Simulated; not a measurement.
# AuCu3: valence-band photoemission, part 2 of 2

What would valence photoemission of AuCu3 look like, and what sets its shape? Spin–orbit coupling is left out of the bands throughout.

DFT, LDA, plane-wave PAW, default files, scalar-relativistic (the session's first sound run).

So far. Step 2 (Self-consistent run, DOS and bands): At this lattice the functional leaves a pressure of -9.3 GPa, which narrows the bands against the functional's own equilibrium. At the Fermi level the DOS is 1.01 states/eV a cell.

## 3. With PBEsol

This step: DFT, PBEsol, plane-wave PAW, default files, scalar-relativistic.

The run is repeated with PBEsol on the same cell, to see how much the levels hang on the functional.

Input file input.yaml:

```yaml
crystal:
  lattice:
    - [3.74, 0.0, 0.0]
    - [0.0, 3.74, 0.0]
    - [0.0, 0.0, 3.74]
  atoms:
    - { symbol: Au, position: [0.0, 0.0, 0.0] }
    - { symbol: Cu, position: [0.5, 0.5, 0.0] }
    - { symbol: Cu, position: [0.5, 0.0, 0.5] }
    - { symbol: Cu, position: [0.0, 0.5, 0.5] }
kpoints:
  mp_grid: { grid: [10, 10, 10] }
  band_path:
    path:
      - [[0.0, 0.0, 0.0], [0.0, 0.5, 0.0], [0.5, 0.5, 0.0], [0.0, 0.0, 0.0], [0.5, 0.5, 0.5], [0.0, 0.5, 0.0]]
      - [[0.5, 0.5, 0.5], [0.5, 0.5, 0.0]]
    npoints: 15
scf:
  occupations: { method: fermi_dirac, width: 0.05 }
  n_extra_bands: 12
hamiltonian:
  xc: pbesol
  pseudopotentials: { kind: paw }
output:
  forces: true
  stress: true
  dos:
    projected: true
    de: 0.05
    e_range: [-30, 12]
    nscf_kmesh: { grid: [16, 16, 16] }
  fatbands: true
```

Launch:

```sh
$ dft run input.yaml --threads 2 --pin off --max-ram 4096MiB --backend cpu --events-out ev --progress --plain --runs-dir out
```

Numbers of over 12 decimals in the logs are rounded to 6 here.

The program printed:

```text
[...]
Crystal: 4 atoms, lattice volume = 52.314 Å³
Basis set: ecut = 420 eV, 1021 PW (Γ), exchange–correlation on 50×50×50 points (8 copies of the dense FFT grid, shifted against one another)
Bands: 50, of which v1, the nominal top of the filled ones, is band 38 counted from 1 (37 counted from 0)
Symmetry: 48 space group operations
[...]
k-points: 56 of 1000
[...]
SCF iter   1: F=—  HF=-32773.605225 eV  |F-HF|=—  |Δ(HF+E_count)|=         —  Δρ=1.95e-2  dr2=1.11e-1  ethr=1.77e-3  ⟨swp⟩=5.5  Hψ=9638  notcnv=0  defer=75
[...]
SCF iter   8: F=-32773.581220 eV  HF=-32773.581220 eV  |F-HF|=1.60e-9  |Δ(HF+E_count)|=   3.88e-8  Δρ=2.70e-6  dr2=2.80e-9  ethr=1.32e-10  ⟨swp⟩=9.1  Hψ=11554  notcnv=0
SCF 1 converged in 8 iterations: F = -32773.581220 eV  dr2 = 2.80e-9
[...]
NSCF: frozen V_eff on 92 k-points
[...]
SCF converged after 8 iterations
Free energy (F): -32773.581220 eV
[...]
Internal energy: -32773.569194 eV  (E = F + TS)
E sigma→0 (E₀):  -32773.575207 eV
Entropy (-TS):   -0.012026 eV (-3.006 meV/atom)
Fermi energy:    17.994771 eV
[...]
--- Stress (GPa, compression-positive) ---
       -3.612571      -0.000000       0.000000
        0.000000      -3.612571       0.000000
        0.000000       0.000000      -3.612571
  P = ⅓ Tr σ = -3.6126 GPa (-36.126 kbar)
--- Band table (eV; the first three rows and the last of 56) ---
  k-point 0: bands = [... 34 lower, 16.6597, 16.6597, 16.6597, 19.1953, 19.1953, 19.1953, 24.0381, 25.5593, ... 8 higher]
  k-point 1: bands = [... 34 lower, 16.5268, 16.5268, 16.6595, 18.5141, 19.5790, 19.5790, 24.3398, 25.5143, ... 8 higher]
  k-point 2: bands = [... 34 lower, 16.3549, 16.5191, 16.6590, 17.1816, 20.4598, 20.4598, 24.6396, 25.3885, ... 8 higher]
  k-point 55: bands = [... 34 lower, 16.4474, 16.4474, 16.8511, 16.8728, 16.8728, 16.8728, 20.5157, 22.1622, ... 8 higher]
```

Run time: 20 s. Hardware: 2 threads of Arm Neoverse V1, shared host; peak memory 0.45 GiB.

This step gave:

```
free energy                                    : -32773.5812 eV
energy at zero smearing                        : -32773.5752 eV
smearing term TS                               : 0.01203 eV
Fermi energy                                   : 17.99 eV
pressure                                       : -3.613 GPa
share of occupied states in no projected shell : 0.0155 of the occupied states in the window
DOS at the Fermi level                         : 1.024 states/eV/cell
```

The electronic bands at the labelled points (eV, zero at the Fermi level; # counts the bands kept):

```csv
point,#19,#20,#21,#22,#23,#24,#25,#26
Γ,-1.39,-1.39,-1.39,1.15,1.15,1.15,5.99,7.51
0.47 of the way,-1.73,-1.52,-1.39,-1.31,2.77,2.77,6.68,7.29
X,-2.00,-1.93,-1.52,-1.39,5.74,5.74,6.52,6.52
0.47 of the way,-1.78,-1.75,-1.62,-1.58,2.37,2.89,6.92,7.14
M,-2.25,-2.16,-0.53,-0.53,-0.42,0.32,8.53,9.43
0.47 of the way,-1.86,-1.83,-1.73,-0.03,0.23,4.61,4.98,7.47
Γ,-1.39,-1.39,-1.39,1.15,1.15,1.15,5.99,7.51
0.47 of the way,-1.61,-1.56,-1.56,1.00,1.01,1.01,6.39,6.92
R,-1.60,-1.60,-1.19,-1.17,-1.17,-1.17,2.47,4.12
0.53 of the way,-1.76,-1.70,-1.68,-1.67,2.40,2.54,3.69,4.45
X,-2.00,-1.93,-1.52,-1.39,5.74,5.74,6.52,6.52
jump to R,-1.60,-1.60,-1.19,-1.17,-1.17,-1.17,2.47,4.12
0.47 of the way,-1.82,-1.81,-0.66,-0.66,-0.51,-0.12,4.72,5.30
M,-2.25,-2.16,-0.53,-0.53,-0.42,0.32,8.53,9.43
```

Of the projections kept (Au s, Au d, Cu s, Cu d, not projected), the largest for each band there; the rest of the weight can lie on other orbitals:

```csv
point,#19,#20,#21,#22,#23,#24,#25,#26
Γ,Cu d 0.71,Cu d 0.71,Cu d 0.71,not projected 1.00,not projected 1.00,not projected 1.00,Au s 0.64,Cu s 0.90
X,Cu d 0.80,Cu d 1.00,Cu d 1.00,Cu d 0.72,not projected 0.98,not projected 0.98,not projected 0.98,not projected 0.98
M,Cu d 1.00,Cu d 1.00,Cu d 0.57,Cu d 0.57,Cu d 0.47,Cu s 0.50,not projected 0.99,not projected 0.93
Γ,Cu d 0.71,Cu d 0.71,Cu d 0.71,not projected 1.00,not projected 1.00,not projected 1.00,Au s 0.64,Cu s 0.90
R,Cu d 0.82,Cu d 0.82,not projected 1.00,not projected 1.00,not projected 1.00,not projected 1.00,Au s 0.76,Cu s 0.85
X,Cu d 0.80,Cu d 1.00,Cu d 1.00,Cu d 0.72,not projected 0.98,not projected 0.98,not projected 0.98,not projected 0.98
```

The DOS has structure finer than the step of the table below, so its rows give means over 1 eV, whole bins alone (the curve runs from -11.3 to 11.9 eV). Peaks (eV: height): total -5.4: 15.0, -3.1: 16.5, -2.2: 14.7, -1.7: 22.0; Cu 3d -4.3: 4.43, -3.1: 14.8, -2.2: 13.5, -1.7: 19.6; Au 5d -6.1: 4.27, -5.4: 10.5, -1.7: 2.10; Cu 4s -6.2: 1.18, -4.3: 0.719, -0.7: 0.542, 4.3: 0.527; Au 6s -7.6: 0.264, -6.2: 0.453, -5.4: 0.677, -4.3: 0.526.

* holds the states left over by the projection beside any projected weight of its own, shared among the starred shells. DOS against E, zero at the Fermi level; means over each step; values in states/eV/cell:

```csv
E (eV),total,Cu 3d,Au 5d,Cu 4s,Au 6s,Cu 4p*,Au 6p*
-10,0.0308,9.0e-5,1.2e-5,0.0215,0.00909,7.6e-5,4.2e-5
-9,0.285,0.00221,0.00234,0.191,0.0873,0.00110,8.8e-4
-8,0.567,0.0171,0.0318,0.326,0.187,0.00315,0.00223
-7,1.02,0.0922,0.295,0.403,0.216,0.00635,0.00358
-6,4.50,0.885,2.78,0.649,0.151,0.0238,0.0112
-5,5.43,1.19,3.80,0.187,0.174,0.0556,0.0196
-4,3.70,2.45,0.766,0.296,0.121,0.0414,0.0169
-3,12.4,11.1,0.739,0.298,0.0444,0.164,0.0602
-2,13.5,12.2,1.04,0.148,0.0424,0.0629,0.0222
-1,1.98,1.22,0.200,0.354,0.0843,0.0970,0.0331
0,1.06,0.290,0.0839,0.303,0.127,0.190,0.0638
1,1.12,0.173,0.0733,0.328,0.131,0.314,0.105
2,0.956,0.0867,0.0382,0.252,0.0808,0.374,0.125
3,0.826,0.0533,0.0209,0.179,0.0823,0.368,0.123
4,0.980,0.0500,0.0253,0.315,0.108,0.361,0.120
5,1.16,0.0357,0.0287,0.415,0.0681,0.457,0.153
6,1.06,0.0198,0.0158,0.256,0.0403,0.548,0.183
7,1.27,0.0170,0.0118,0.313,0.0739,0.644,0.215
8,1.43,0.0123,0.0102,0.292,0.0466,0.802,0.267
9,1.64,0.00899,0.00638,0.163,0.0477,1.06,0.354
10,1.47,0.00510,0.00375,0.0800,0.0225,1.02,0.340
11,1.78,0.00373,0.00396,0.0460,0.0180,1.28,0.428
```

The two runs compared:

```csv
quantity,this run,base run,difference
DOS at the Fermi level (states/eV/cell),1.024,1.0055,0.0185
```

## 4. Another try

In this try the input is made faulty on purpose, to show what that does.

This step: DFT, LDA, plane-wave PAW, default files, scalar-relativistic; changed: crystal.lattice = [[2.992, 0.0, 0.0], [0.0, 2.992, 0.0], [0.0, 0.0, 2.992]], scf.max_iter = 50.

The cell differs from the one that the last finished run ended in (a 3.740 → 2.992 Å, b 3.740 → 2.992 Å, c 3.740 → 2.992 Å).

Input file input.yaml:

```yaml
crystal:
  lattice:
    - [2.992, 0.0, 0.0]
    - [0.0, 2.992, 0.0]
    - [0.0, 0.0, 2.992]
  atoms:
    - { symbol: Au, position: [0.0, 0.0, 0.0] }
    - { symbol: Cu, position: [0.5, 0.5, 0.0] }
    - { symbol: Cu, position: [0.5, 0.0, 0.5] }
    - { symbol: Cu, position: [0.0, 0.5, 0.5] }
kpoints:
  mp_grid: { grid: [10, 10, 10] }
scf:
  occupations: { method: fermi_dirac, width: 0.05 }
  n_extra_bands: 12
  max_iter: 50
hamiltonian:
  xc: lda
  pseudopotentials: { kind: paw }
output:
  forces: true
  stress: true
  dos:
    projected: true
    de: 0.05
    e_range: [-30, 12]
    nscf_kmesh: { grid: [16, 16, 16] }
```

The program printed:

```text
[...]
Crystal: 4 atoms, lattice volume = 26.785 Å³
Basis set: ecut = 420 eV, 485 PW (Γ)
Bands: 50, of which v1, the nominal top of the filled ones, is band 38 counted from 1 (37 counted from 0)
Symmetry: 48 space group operations
[...]
k-points: 56 of 1000
[...]
SCF iter   1: F=—  HF=-32511.069926 eV  |F-HF|=—  |Δ(HF+E_count)|=         —  Δρ=1.53e-2  dr2=5.57e-2  ethr=1.77e-3  ⟨swp⟩=6.4  Hψ=10944  notcnv=0  defer=91
[...]
SCF iter   8: F=-32511.050277 eV  HF=-32511.050277 eV  |F-HF|=4.13e-8  |Δ(HF+E_count)|=   2.76e-7  Δρ=1.35e-5  dr2=5.57e-8  ethr=1.32e-10  ⟨swp⟩=10.9  Hψ=18045  notcnv=0
SCF 1 converged in 8 iterations: F = -32511.050277 eV  dr2 = 5.57e-8
[...]
SCF converged after 8 iterations
Free energy (F): -32511.050277 eV
[...]
Internal energy: -32511.045779 eV  (E = F + TS)
E sigma→0 (E₀):  -32511.048028 eV
Entropy (-TS):   -0.004498 eV (-1.125 meV/atom)
Fermi energy:    40.876812 eV
[...]
--- Stress (GPa, compression-positive) ---
      546.938177       0.000000       0.000000
        0.000000     546.938177       0.000000
        0.000000       0.000000     546.938177
  P = ⅓ Tr σ = 546.9382 GPa (5469.382 kbar)
--- Band table (eV; the first three rows and the last of 56) ---
  k-point 0: bands = [... 34 lower, 39.0598, 39.0598, 39.0598, 40.8074, 40.8074, 40.8074, 51.9649, 53.9572, ... 8 higher]
  k-point 1: bands = [... 34 lower, 38.3023, 38.3023, 39.0517, 40.1590, 42.0000, 42.0000, 52.3070, 53.6315, ... 8 higher]
  k-point 2: bands = [... 34 lower, 37.5777, 37.6128, 38.6185, 39.0317, 43.9118, 43.9118, 52.6375, 53.0173, ... 8 higher]
  k-point 55: bands = [... 34 lower, 37.1616, 37.9941, 37.9941, 38.0581, 38.0581, 38.0581, 47.8268, 50.3391, ... 8 higher]
```

Run time: 8.5 s. Hardware: 2 threads; peak memory 0.36 GiB; 16 s of CPU time.

Residual by cycle:

cycle, log10 residual and a bar from the least value:
```
        1       -1.3 ##############################
        2       -1.5 #############################
        3       -2.2 #########################
        4       -3.2 ####################
        5       -3.6 ##################
        6       -4.9 ############
        7       -6.1 ######
        8       -7.3
```

The run finished. A setting was moved off its sound value on purpose, so it serves as a test and not as the result.

The fault put into the input: a lattice far too small (crystal.lattice).

The two runs compared:

```csv
quantity,this run,sound run,difference
free energy (eV),-32511.05,-32532.20,21.1
energy at zero smearing (eV),-32511.05,-32532.19,21.1
smearing term TS (eV),0.0044980,0.012270,-0.00777
Fermi energy (eV),40.877,17.760,23.1
gap by band count (eV),-4.8504,-2.2982,-2.55
pressure (GPa),546.94,-9.2712,556
share of occupied states in no projected shell (of the occupied states in the window),0.0175,0.0152,0.00230
DOS at the Fermi level (states/eV/cell),0.4835,1.0055,-0.522
```

The pressure changes sign: 547 GPa against -9.27 GPa.

## 5. Other settings

This step: DFT, LDA, plane-wave PAW, default files, scalar-relativistic; changed: basis.ecutwfc = "800 eV", kpoints.mp_grid.grid = [8, 8, 8], scf.mixing.preconditioner = "kerker".

Other settings are tried.

input.yaml, the sections that differ from step 4:

```yaml
crystal:
  lattice:
    - [3.74, 0.0, 0.0]
    - [0.0, 3.74, 0.0]
    - [0.0, 0.0, 3.74]
  atoms:
    - { symbol: Au, position: [0.0, 0.0, 0.0] }
    - { symbol: Cu, position: [0.5, 0.5, 0.0] }
    - { symbol: Cu, position: [0.5, 0.0, 0.5] }
    - { symbol: Cu, position: [0.0, 0.5, 0.5] }
kpoints:
  mp_grid: { grid: [8, 8, 8] }
scf:
  occupations: { method: fermi_dirac, width: 0.05 }
  n_extra_bands: 12
  mixing: { preconditioner: kerker }
basis:
  ecutwfc: "800 eV"
# hamiltonian, output: as in step 4
```

The program printed:

```text
[...]
Crystal: 4 atoms, lattice volume = 52.314 Å³
Basis set: ecut = 800 eV, 2721 PW (Γ)
Bands: 50, of which v1, the nominal top of the filled ones, is band 38 counted from 1 (37 counted from 0)
Symmetry: 48 space group operations
[...]
k-points: 35 of 512
[...]
SCF iter   1: F=—  HF=-32532.225029 eV  |F-HF|=—  |Δ(HF+E_count)|=         —  Δρ=2.01e-2  dr2=9.71e-2  ethr=1.77e-3  ⟨swp⟩=5.6  Hψ=6047  notcnv=0  defer=39
[...]
SCF iter   8: F=-32532.200372 eV  HF=-32532.200372 eV  |F-HF|=3.42e-8  |Δ(HF+E_count)|=   2.49e-7  Δρ=7.28e-6  dr2=4.03e-8  ethr=1.32e-10  ⟨swp⟩=8.4  Hψ=8183  notcnv=0
SCF 1 converged in 8 iterations: F = -32532.200372 eV  dr2 = 4.03e-8
[...]
SCF converged after 8 iterations
Free energy (F): -32532.200372 eV
[...]
Internal energy: -32532.187690 eV  (E = F + TS)
E sigma→0 (E₀):  -32532.194031 eV
Entropy (-TS):   -0.012683 eV (-3.171 meV/atom)
Fermi energy:    17.852223 eV
[...]
--- Stress (GPa, compression-positive) ---
       -8.909907       0.000000       0.000000
        0.000000      -8.909907      -0.000000
        0.000000      -0.000000      -8.909907
  P = ⅓ Tr σ = -8.9099 GPa (-89.099 kbar)
--- Band table (eV; the first three rows and the last of 35) ---
  k-point 0: bands = [... 34 lower, 16.4115, 16.4115, 16.4115, 18.9846, 18.9846, 18.9846, 23.7983, 25.2879, ... 8 higher]
  k-point 1: bands = [... 34 lower, 16.2319, 16.2551, 16.4111, 17.9840, 19.5533, 19.5533, 24.1876, 25.2099, ... 8 higher]
  k-point 2: bands = [... 34 lower, 16.0469, 16.2554, 16.2983, 16.4101, 20.7755, 20.7755, 24.5167, 25.0071, ... 8 higher]
  k-point 34: bands = [... 34 lower, 16.1930, 16.1930, 16.6681, 16.6869, 16.6869, 16.6869, 20.2541, 21.8958, ... 8 higher]
```

Run time: 30 s. Hardware: 2 threads; peak memory 0.71 GiB.

Residual by cycle:

cycle, log10 residual and a bar from the least value:
```
        1       -1.0 ##############################
        2       -1.2 #############################
        3       -2.7 ######################
        4       -4.0 ################
        5       -4.2 ###############
        6       -5.2 ##########
        7       -5.7 ########
        8       -7.4
```

The run finished with changed settings (basis.ecutwfc = "800 eV", kpoints.mp_grid.grid = [8, 8, 8] and scf.mixing.preconditioner = "kerker"); it serves as a test.

Side by side:

```csv
quantity,this run,sound run,difference
free energy (eV),-32532.20,-32532.20,-0.00146
energy at zero smearing (eV),-32532.19,-32532.19,-0.00126
smearing term TS (eV),0.012683,0.012270,4.1e-4
Fermi energy (eV),17.852,17.760,0.0927
gap by band count (eV),-2.2978,-2.2982,4.7e-4
pressure (GPa),-8.9099,-9.2712,0.361
DOS at the Fermi level (states/eV/cell),1.0084,1.0055,0.00290
```

## 6. What came out

```
least gap on the mesh and the path                           : under 0.05 eV or none
strongest listed peak within 13 eV of the zero, at 1486.7 eV : 5.3 eV binding, mostly Au 5d
strongest listed peak within 13 eV of the zero, at 21.2 eV   : 5.3 eV binding, mostly Au 5d
Au 5d centre of the filled part                              : -4.75 eV (9.7 states an atom)
Cu 3d centre of the filled part                              : -2.78 eV (9.8 states an atom)
LDA (22 s on 2 threads)                                      : no clear gap, highest Al Kα peak within 13 eV at 5.3 eV (Au 5d)
PBEsol (20 s on 2 threads)                                   : no clear gap, highest Al Kα peak within 13 eV at 5.3 eV (Au 5d)
```

**Reading.** AuCu3 is without a gap at the base level, and its valence spectrum changes with photon energy as the shells' cross sections do. At 21.2 eV the valence spectrum has its highest listed peaks within 10.8 eV at 1.8 eV (Cu 3d), 3.0 eV (Cu 3d) and 5.3 eV (Au 5d). At 1486.7 eV the valence spectrum has its highest listed peaks within 10.9 eV at 1.8 eV (Cu 3d), 3.0 eV (Cu 3d) and 5.3 eV (Au 5d). The shell named is the one with most of the intensity, cross sections included, not always the one with most states there. At 21.2 eV the area is led by Au 5d (58 %), at 9251.7 eV by Au 5d (83 %). Kohn–Sham levels aren't quasiparticle energies, so peak positions are approximate. Semilocal functionals underbind filled localised shells, so the Au 5d peak should lie deeper in a measurement, and spin–orbit coupling splits d and f lines of heavy atoms. Each run has its own recipe for the spectra (widths, photon energies, in some runs the light), so peak heights and places can differ between runs for that reason too. Spin–orbit coupling is left out, which matters for the heavy atoms here.

[Logs are printed without paths, hosts, clocks, repeated set-up lines and the standing remarks that a program may print on its own settings, such as how far it seeks lower states.]

[Hosts, paths, dates, database ids (printed as entryN), source tags and the programs' standing remarks are cut or masked in the printed files.]

[Maps of the electrostatic potential energy from the program leave out the sawtooth potential of an applied field or a dipole correction, so their vacuum need not be flat; work functions include it.]

[Peak lists hold at most the 14 tallest peaks of each spectrum; further lines can be left out.]
